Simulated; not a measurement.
# The vacancy V_Mg in LiMgVO4 (Cmcm) at charge 0, part 2 of 2

One charge state (0) of a vacancy in LiMgVO4 (Cmcm), run in a cell of 56 host atoms with 1 Mg taken out.

Plane-wave PAW DFT, PBEsol and r2SCAN; relaxation and single points of a defect supercell.

So far: Set-up; Geometry, PBEsol.

### Step 3. Single point on the relaxed structure

Level of this step: plane-wave PAW DFT, PBEsol; single point of a neutral defect supercell on the structure relaxed with PBEsol.

The relaxed structure is kept and the sampling changed to a 2×2×2 shifted mesh. This run also reports how far each state near the gap is spread.

The sampling is now a 2×2×2 shifted mesh.

q0.point/input.yaml reads:

```yaml
crystal:
  checkpoint: "../q0.relax_smeared.run"
  host: checkpoint
basis:
  ecutwfc: 420
  xc_grid: 2
hamiltonian:
  xc: pbesol
kpoints:
  mp_grid: { grid: [2, 2, 2], shift: [0.5, 0.5, 0.5] }
scf:
  occupations: { method: fermi_dirac, width: 0.01 }
  max_iter: 100
output:
  forces: true
  eigenvalues: true
  charged_corrections:
    epsilon: [3.63, 3.69, 3.6]
    static_epsilon: [12.15, 8.58, 7.38]
    defect_position: [0.25, 0.75, 0.75]
  eigenstates: { localisation: true }
  populations: true
  band_densities: [{ bands: [v1, v1] }, { bands: [c1, c1] }]
  write_density: true
  write_potential: true
  volumetric_format: npy
  elf: true
checkpoint:
  read: "../q0.relax_smeared.run"
  write: "../q0.point.run"
  compress: false
  write_wavefunctions: false
  write_every: 100000
```

The run is started by

```
$ dft run input.yaml --threads 4 --pin off --max-ram 7536MiB --backend cpu --events-out ev --progress --plain --runs-dir out
```

Numbers of over 12 decimals in the logs are rounded to 6 here.

The program printed:

```text
[...]
crystal.checkpoint: the structure is that of <dir>, a `relax` run, at its step 9: its result, under pbesol at a charge of 0 e; 55 atoms read, 0 with a starting moment; crystal.structure_sha256 for this input is
[...]
Crystal: 55 atoms, lattice volume = 599.453 Å³
Basis set: ecut = 420 eV, 11639 PW (Γ), exchange–correlation on 144×120×144 points (8 copies of the dense FFT grid, shifted against one another)
Bands: 250, of which v1, the nominal top of the filled ones, is band 195 counted from 1 (194 counted from 0)
Symmetry: 1 space group operations
[...]
k-points: 4 of 8 (time reversal used)
[...]
Stability of the state it starts from, as read at its close in the unpolarized treatment: not read negative (Ritz values of 1 − χ₀K, real part plus size of imaginary part, from 1.1 to 1.4, by its mixing steps under no symmetry)
[...]
iter 1 solved again at ethr=1.48e-4 eV; its pass at ethr=3.10e-3 eV (dr2=5.76e-1 eV) is discarded
[...]
SCF iter  20: F=-56089.680438 eV  HF=-56089.680438 eV  |F-HF|=3.27e-8  |Δ(HF+E_count)|=   2.09e-8  Δρ=2.75e-6  dr2=5.26e-8  ethr=2.56e-11  ⟨swp⟩=7.0  Hψ=5054  notcnv=0
SCF 1 converged in 20 iterations: F = -56089.680438 eV  dr2 = 5.26e-8
[...]
SCF converged after 20 iterations
Free energy (F): -56089.680438 eV
[...]
Internal energy: -56089.665462 eV  (E = F + TS)
E sigma→0 (E₀):  -56089.672950 eV
Entropy (-TS):   -0.014976 eV (-0.272 meV/atom)
Fermi energy:    4.741943 eV
[...]
--- Forces (eV/Å), atoms counted from 1 ---
  atom   1  Li     0.00089112    -0.01085616     0.01518124
  atom   2  Li     0.00138528    -0.00168393     0.02090184
  [... 1 atom left out ...]
  atom   4  Li     0.00184788    -0.00095420     0.01741731
  [... 3 atoms left out ...]
  atom   8  Li    -0.00618362     0.00056814    -0.01826979
  atom   9  Mg     0.00961312    -0.00106234    -0.00354125
  [... 2 atoms left out ...]
  atom  12  Mg    -0.01181788     0.00162206     0.00586760
  [... 12 atoms left out ...]
  atom  25  O      0.01706515     0.07992930    -0.05601762
  [... 3 atoms left out ...]
  atom  29  O      0.02263607     0.01956537     0.01155751
  [... 3 atoms left out ...]
  atom  33  O     -0.01683452    -0.01669278    -0.01404495
  [... 7 atoms left out ...]
  atom  41  O     -0.01446197    -0.08202635     0.06014345
  [... 5 atoms left out ...]
  atom  47  O      0.00846458    -0.03742717    -0.02223844
  [... 3 atoms left out ...]
  atom  51  O     -0.00827546     0.03669611     0.02114027
  [... 4 atoms left out ...]
  max |Σ_I F_I| component: 1.13e-6 eV/Å
--- Band table (eV) ---
[...]
[... further k-points left out ...]
--- Löwdin populations: 55 sites ---
  site symbol       q [e]
     0     Li      2.2932
     1     Li      2.2830
  [... 1 atom left out ...]
     3     Li      2.2855
  [... 3 atoms left out ...]
     7     Li      2.2855
     8     Mg      8.3954
  [... 2 atoms left out ...]
    11     Mg      8.3954
  [... 12 atoms left out ...]
    24      O      6.5470
  [... 3 atoms left out ...]
    28      O      6.7228
  [... 3 atoms left out ...]
    32      O      6.7225
  [... 7 atoms left out ...]
    40      O      6.5470
  [... 5 atoms left out ...]
    46      O      6.7235
  [... 3 atoms left out ...]
    50      O      6.7236
  [... 4 atoms left out ...]
  spilling = 0.005278 (of n_electrons = 390.000000)
--- Band densities, each state counted as filled ---
  window                                       electrons  max residual (eV)  cut levels
  bands: [v1, v1]                               2.000000             3.6e-9           0
  bands: [c1, c1]                               2.000000             2.1e-5           0
```

It took 66 s on 4 threads of Arm Neoverse V1, shared host; peak memory 3 GiB; 4.3 min of CPU time.

Under PBEsol at a 2×2×2 shifted mesh the largest force component on this structure is 0.20 eV/Å, so it isn't at rest in these settings.

From eigenstates.tsv, first k-point; energies on the run's zero. The participation number counts the atoms that a state is spread over, of 55; bands count from 0.

```tsv
spin	band	energy (eV)	occupation	participation	largest share on	share
both	189	4.414	2.00	23.2	O29	0.08
both	190	4.459	2.00	20.1	O38	0.09
both	191	4.472	2.00	21.3	O29	0.08
both	192	4.562	2.00	28.9	O44	0.05
both	193	4.602	2.00	19.5	O25	0.09
both	194	4.744	0.92	15.9	O52	0.10
both	195	4.840	0.00	15.0	O41	0.11
both	196	8.402	0.00	9.2	V23	0.22
both	197	8.490	0.00	7.2	V23	0.25
both	198	8.519	0.00	5.4	V19	0.30
both	199	8.578	0.00	12.7	V18	0.14
```

Valence electrons by atom (Löwdin), nearest atoms first, with the excess over far atoms of the same element, which can also hold differences between inequivalent host sites (the log counts sites from 0):

```tsv
atom	distance from the centre (Å)	electrons	excess
O41	2.22	6.547	-0.300
O25	2.22	6.547	-0.300
O51	2.32	6.724	-0.124
O29	2.33	6.723	-0.124
O47	2.33	6.724	-0.124
O33	2.33	6.722	-0.125
Mg12	3.05	8.395	-0.008
Mg9	3.06	8.395	-0.008
```

Valence density in the ac plane at fractional y = 0.750, through the centre, with atoms of Li and Mg and O within 0.45 Å of it. It is the smooth field of the valence electrons, not physical close to the nuclei.

Ten steps, logarithmic in the rise over the least value, from '_' (0 e/Å³) to '@' (23 e/Å³), each cell a mean:
```
**==::____________________..==****++--..______________::==**
----::..____________________..--====--..________..______..::
......____________....________....::::..________....________
____________________....____::--::__..____________....______
____________________________::++++::________________....____
______________________________--++==..________________--==::
::______________________________..::..________________::++++
==..________________________________....________________::==
..______....__________________________......______..........
..________....__________..::::::..______....______..::----::
--..____________________..--==++--..______________..::==++++
**==..____________________--++##**==::______________..--**##
##**--..__________________..--**##**==..______________..==**
++++==::______......________..--++**==::..______________..--
::::::::..____..........______..::----::..______....______..
____......::::..........____::--::........________....______
________..==####--......____::++++::________________....____
__________--%%@@%%==__________::==--..________________::--..
::________..==%%@@##::____________....________________::++++
==..__........::++++::..____________....____________....::++
::..____........__............________....______....::::....
..______........______..::==--::..______....____..::--====--
--..________....______..::++**++==..______________..--++****
**--..__________________..==**##**--..______________::==**##
```
Columns run along a (10.6 Å), rows up along c (10.2 Å). Atoms in or near the plane, at fractional coordinates: Li at (0.96, 0.20), Li at (0.95, 0.71), Li at (0.54, 0.30), Li at (0.54, 0.79), Mg at (0.25, 0.25), O at (0.99, 0.49), O at (0.96, 0.02), O at (0.51, 0.01), O at (0.54, 0.48).

Electrostatic potential energy in the ac plane at fractional y = 0.750, through the centre, with atoms of Li and Mg and O within 0.45 Å of it. With pseudopotentials it is smooth inside the atoms' cores, unlike the true potential.

Ten even steps from '_' (-35 eV) to '@' (13 eV), each cell a mean:
```
..==@@@@@@@@@@@@@@@@@@@@@@@@**..__::%%@@@@@@@@@@@@@@@@@@**::
**##@@@@@@@@@@@@@@@@@@@@@@@@%%##++==##%%@@@@@@@@@@@@@@@@@@%%
@@@@@@@@@@@@@@@@@@@@@@@@%%%%%%%%%%%%%%@@@@@@@@@@@@@@@@@@@@@@
@@@@@@@@@@@@@@@@@@@@@@@@@@%%++++**%%@@@@@@@@@@@@@@@@%%%%@@@@
@@@@@@@@@@@@@@@@@@@@@@@@@@%%**----**%%@@@@@@@@@@@@%%%%####%%
%%@@@@@@@@@@@@@@@@@@@@@@@@@@%%++--==##%%@@@@@@@@@@%%##++==**
++%%@@@@@@@@@@@@@@@@@@@@@@@@@@%%##**##%%@@@@@@@@@@@@%%**----
==##%%@@@@@@@@@@@@@@@@@@@@@@@@@@%%%%%%%%@@@@@@@@@@@@@@%%**==
**##%%@@@@@@@@@@@@@@@@@@@@@@@@@@@@@@@@@@@@@@@@@@@@@@@@@@%%##
%%%%%%@@@@@@@@@@@@@@@@@@@@@@%%@@@@@@@@@@@@@@@@@@@@@@%%%%##%%
**@@@@@@@@@@@@@@@@@@@@@@@@##--==##@@@@@@@@@@@@@@@@@@%%++::::
__++@@@@@@@@@@@@@@@@@@@@@@%%::____++%%@@@@@@@@@@@@@@@@##..__
__..##@@@@@@@@@@@@@@@@@@@@@@**..____**@@@@@@@@@@@@@@@@@@**..
--::**%%%%@@@@@@@@@@@@@@@@%%%%##--..==%%@@@@@@@@@@@@@@@@@@##
@@%%%%%%%%##%%%%@@@@@@@@%%%%##%%%%####%%@@@@@@@@@@@@@@@@@@@@
@@@@%%%%##++++**%%%%@@@@%%##++++**%%@@@@@@@@@@@@@@@@%%@@@@@@
@@@@@@%%**::__..==##%%@@@@%%**----**%%@@@@@@@@@@@@%%%%%%%%%%
%%@@@@@@%%==______==##%%@@@@%%**====##%%@@@@@@@@@@%%%%**++**
++%%@@@@%%##==______++%%@@@@@@%%##**##%%@@@@@@@@@@@@%%**----
==**%%@@@@%%%%++::::++##%%@@@@@@@@%%%%%%@@@@@@@@@@@@@@%%**==
**##%%@@@@@@@@%%##**####%%@@@@@@@@@@@@@@@@@@@@@@@@@@%%%%%%##
%%%%%%@@@@@@@@@@@@%%%%%%%%****%%@@@@@@@@@@@@@@@@@@%%##==++##
**@@@@@@@@@@@@@@@@@@@@@@%%--__::**@@@@@@@@@@@@@@@@@@##..__..
..##@@@@@@@@@@@@@@@@@@@@@@**______**@@@@@@@@@@@@@@@@%%++____
```
Columns run along a (10.6 Å; values clipped at the 3rd and 97th percentile), rows up along c (10.2 Å). Atoms in or near the plane, at fractional coordinates: Li at (0.96, 0.20), Li at (0.95, 0.71), Li at (0.54, 0.30), Li at (0.54, 0.79), Mg at (0.25, 0.25), O at (0.99, 0.49), O at (0.96, 0.02), O at (0.51, 0.01), O at (0.54, 0.48).

ELF in the ac plane at fractional y = 0.750, through the centre, with atoms of Li and Mg and O within 0.45 Å of it. It is the smooth field of the valence electrons, not physical close to the nuclei.

Ten even steps from '_' (0.00) to '@' (0.88), each cell a mean:
```
%%@@%%--________________..**@@%%##%%%%--____....____..++%%%%
@@@@%%++..____..::::::..__..++%%@@@@%%++..__::----::__..==##
++****++..____..--====--..____::++####++::__..--++==--..__::
__..::..________..--++++::__::==..::----..____..--==--..____
__________________..::----__::@@%%::____________......______
______________________....____--%%++..________________::==::
--__..::..________________________..__________________::##@@
##....====--..______________________..::--..______....__::##
..____--++++--..______::====--..____::==++==..__..--++++--..
--____..------::______--**%%%%**--....::====--....--##%%%%##
%%**..____......______::**@@@@@@%%++..__..::::..__::##@@%%%%
##@@**..________________==%%@@####%%++..____________==%%%%++
**%%%%++____..::....____..**@@%%++##%%++..__________..++%%##
%%@@@@##::__..--====--..__..++%%%%%%%%##--__..::::::__..==%%
**%%%%**..____::++****==..____::**%%%%##==....--====--..__--
..--==::__......::++**++::__--==::--++++==..__..--====::____
__________--==--::..--==--__::%%##::__......____..::..______
__________::==::--::__....____::**==__________________..::..
--__::--::..::----==..________________________________..**%%
##....==++==::..----..__....______..::----..____::----..::##
::____--****++::______::****==::__..--++++--..__::**####==::
--____..==++**++::____==%%@@%%##==....::====::..::**%%@@@@##
@@++..__..::----::..__--%%@@%%%%%%++..__......__..==%%%%##%%
%%@@++..______....____..++@@##++##%%++..__________..++%%##++
```
Columns run along a (10.6 Å), rows up along c (10.2 Å). Atoms in or near the plane, at fractional coordinates: Li at (0.96, 0.20), Li at (0.95, 0.71), Li at (0.54, 0.30), Li at (0.54, 0.79), Mg at (0.25, 0.25), O at (0.99, 0.49), O at (0.96, 0.02), O at (0.51, 0.01), O at (0.54, 0.48).

### Step 4. Single point on the relaxed structure, r2SCAN

r2SCAN on the same structure is run to see how far the result rests on the functional, though not on the errors that semilocal functionals share; the sampling changes too, to one point at (¼, ¼, ¼), so differences hold both changes.

The sampling is now one point at (¼, ¼, ¼).

q0.r2scan/input.yaml reads:

```yaml
crystal:
  checkpoint: "../q0.relax_smeared.run"
  host: checkpoint
basis:
  ecutwfc: 500
  xc_grid: 2
hamiltonian:
  xc: r2scan
kpoints:
  mp_grid: { grid: [1, 1, 1], shift: [0.25, 0.25, 0.25] }
scf:
  occupations: { method: fermi_dirac, width: 0.01 }
  max_iter: 100
output:
  forces: true
  eigenvalues: true
  charged_corrections:
    epsilon: [3.63, 3.69, 3.6]
    static_epsilon: [12.15, 8.58, 7.38]
    defect_position: [0.25, 0.75, 0.75]
checkpoint:
  write: "../q0.r2scan.run"
  compress: false
  write_wavefunctions: false
  write_every: 100000
```

The program printed:

```text
[...]
Crystal: 55 atoms, lattice volume = 599.453 Å³
Basis set: ecut = 500 eV, 15253 PW (Γ), exchange–correlation on 160×128×150 points (8 copies of the dense FFT grid, shifted against one another)
Bands: 250, of which v1, the nominal top of the filled ones, is band 195 counted from 1 (194 counted from 0)
Symmetry: 1 space group operations
[...]
k-points: 1
[...]
SCF iter   1: F=—  HF=-56716.154316 eV  |F-HF|=—  |Δ(HF+E_count)|=         —  Δρ=2.57e-2  dr2=4.79e0  dr2_τ=2.78e0  ethr=1.77e-3  ⟨swp⟩=5.0  Hψ=823  notcnv=0  defer=38
[...]
SCF iter   4: F=—  HF=-56716.619423 eV  |F-HF|=—  |Δ(HF+E_count)|=   7.00e-2  Δρ=7.88e-3  dr2=3.89e-1  dr2_τ=1.07e-2  ethr=2.11e-4  ⟨swp⟩=3.0  Hψ=210  notcnv=0  defer=25
[...]
Fermi energy:    4.506008 eV
[...]
--- Forces (eV/Å), atoms counted from 1 ---
  atom   1  Li     0.00073876     0.01332450     0.00623955
  atom   2  Li     0.00488644     0.00221172    -0.00555858
  [... 1 atom left out ...]
  atom   4  Li    -0.00253743     0.01510878    -0.01018307
  [... 3 atoms left out ...]
  atom   8  Li    -0.00215497    -0.01546693     0.00935165
  atom   9  Mg     0.00067491    -0.01641438     0.00818028
  [... 2 atoms left out ...]
  atom  12  Mg    -0.00302214     0.01688246    -0.00575209
  [... 12 atoms left out ...]
  atom  25  O      0.00132561    -0.00021925     0.01805569
  [... 3 atoms left out ...]
  atom  29  O      0.05928825     0.01028126    -0.00511547
  [... 3 atoms left out ...]
  atom  33  O     -0.05363924    -0.00741731     0.00243041
  [... 7 atoms left out ...]
  atom  41  O      0.00144610    -0.00192185    -0.01390022
  [... 5 atoms left out ...]
  atom  47  O      0.06026217    -0.01016284     0.00317777
  [... 3 atoms left out ...]
  atom  51  O     -0.06014803     0.00931306    -0.00441460
  [... 4 atoms left out ...]
  max |Σ_I F_I| component: 8.12e-4 eV/Å
--- Band table (eV) ---
[...]
[key lines of the parts left out:]
SCF converged after 17 iterations
Free energy (F): -56716.577984 eV
```

Wall time 24 s (4 threads); peak memory 1.6 GiB; 93 s of CPU time.

Under r2SCAN at one point at (¼, ¼, ¼) the largest force component on this structure is 0.11 eV/Å, so it isn't at rest in these settings. Filled and empty levels lie 0.03 eV apart, against 0.03 eV under PBEsol at the same k-points.

### Step 5. Summary of results

| Property | Result |
| --- | --- |
| charge | 0 |
| total moment | none, the run has no spin polarisation |
| energy over the lowest state of this charge, uncorrected | 0.06 eV |
| energy gained in the first finished relaxation of this state as set up | 1.82 eV, from the randomly displaced start |
| largest displacement from the ideal sites (PBEsol) | 0.21 Å |
| atoms nearest to the centre (PBEsol) | O 2.22, O 2.22, O 2.32, O 2.33, O 2.33, O 2.33 Å |
| states at the filling edge | filled in part |

**Reading.** At charge 0 the cell relaxes by 1.82 eV from its start (a figure that depends in part on that start) in its first finished relaxation; after the last one (PBEsol) atoms stand up to 0.21 Å from the ideal sites. place-levels (PBEsol) holds charge 0 at 2 μB (lowest) and 0 μB (0.06 eV over the lowest), and puts (+1/0) at 0.00 eV (with band filling) and (0/−1) at 0.07 eV above the valence top, with a gap of 3.41 eV. Another run of this charge, with another spin or start, lies 0.06 eV lower under PBEsol at a 2×2×2 shifted mesh, a margin that sampling or further relaxation can turn. The energy fell by 1.816 eV from the randomly displaced start; against the sites as typed, O29 ends farthest off, by 0.21 Å, once the mean shift is taken out. Under PBEsol at a 2×2×2 shifted mesh the largest force component on this structure is 0.20 eV/Å, so it isn't at rest in these settings. Under PBEsol at a 2×2×2 shifted mesh, some levels at the filling edge are filled in part, under a smearing of 0.01 eV. Fixed occupations did not converge here, and a width of 0.01 eV did. Keep in mind: the images are only 8.4 Å apart; PBEsol makes the gap too small and tends to spread out bound carriers; force components of up to 0.20 eV/Å remain in a run at the final settings.

[Logs are printed without paths, hosts, clocks, repeated set-up lines and the standing remarks that a program may print on its own settings, such as how far it seeks lower states.]

[Hosts, paths, dates, database ids (printed as entryN), source tags and the programs' standing remarks are cut or masked in the printed files.]

[A defect's name tells the site on which it was built; relaxed atoms can leave that site.]

[For some hosts the program warned that the k-mesh of the response run may be too coarse for force constants and the static dielectric constant; such warnings are not shown here.]
